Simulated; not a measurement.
Entries from a set of simulations; values are calculated unless marked as measured.

```xyz
2
Lattice="0.000 2.530 2.530 2.530 0.000 2.530 2.530 2.530 0.000" Properties=species:S:1:pos:R:3 pbc="T T T" subject="Electron–phonon scattering in EuO (Fm-3m)" method="DFT PBE, scalar-relativistic, plane waves, PAW; PAW set soft_1" program="unnamed code" settings_of_one_run="cutoff 420 eV, 12×12×12 k-mesh, Gaussian occupations, smearing width 0.15 eV, collinear spin, 20×20×20 scattering mesh, 4×4×4 q-mesh, PAW set soft 1, starting moments -7.23 0 μB" cost="9 runs, 22 min in all on 8 threads of Arm Neoverse N1, shared host (the runs of this entry)" notes="The run is spin-polarised, with a total moment of -6.94 μB a cell (absolute 7.13). The program’s warnings: given moment on shells. The crystal may be a metal at this level alone. This may be a metal at this level alone: the functional, the spin order or a missing U can close a gap that the real material has. By the run’s own test, which takes the component that moves most, the resistivity at 300 K moves by 7 % between its two finest scattering meshes, so it is not converged. In the run quoted no mode is imaginary at the wavevectors of the 4×4×4 mesh; wavevectors off that mesh are interpolated. Only scattering by harmonic phonons counts; impurities, grain boundaries, magnons and spin disorder and thermal expansion are left out. The magnetic order is the one started from and need not be the ground state. The 4f states of Eu are treated as bands, without U; where they hold local moments or sit near the Fermi level, these numbers describe another metal than the real one." run="PBE, q 4×4×4, k 12×12×12, scattering 20×20×20" coupling_constant_lambda="spin up: 0.0736; spin down: 0.0505" log_mean_phonon_energy_omega_log="spin up: 17.1 meV; spin down: 25.2 meV" states_at_the_fermi_level="spin up: 0.0976 states/eV/spin/cell; spin down: 0.989 states/eV/spin/cell" resistivity_at_300_k="34.2 μΩ cm" drude_plasma_energy="spin up: 1.28 eV; spin down: 0.798 eV" resistivity_times_mean_free_path="49.2 × 10⁻¹⁶ Ω m²" hall_coefficient_at_300_k="-361 × 10⁻¹¹ m³/C" change_between_its_two_finest_scattering_meshes="λ 50 %, resistivity at 300 K 7 %" time_of_that_run="11 min"
Eu    0.000    0.000    0.000
O     2.530    2.530    2.530
```

[Logs are printed without paths, hosts, clocks, repeated set-up lines and the standing remarks that a program may print on its own settings, such as how far it seeks lower states.]

[Hosts, paths, dates, database ids (printed as entryN), source tags and the programs' standing remarks are cut or masked in the printed files.]
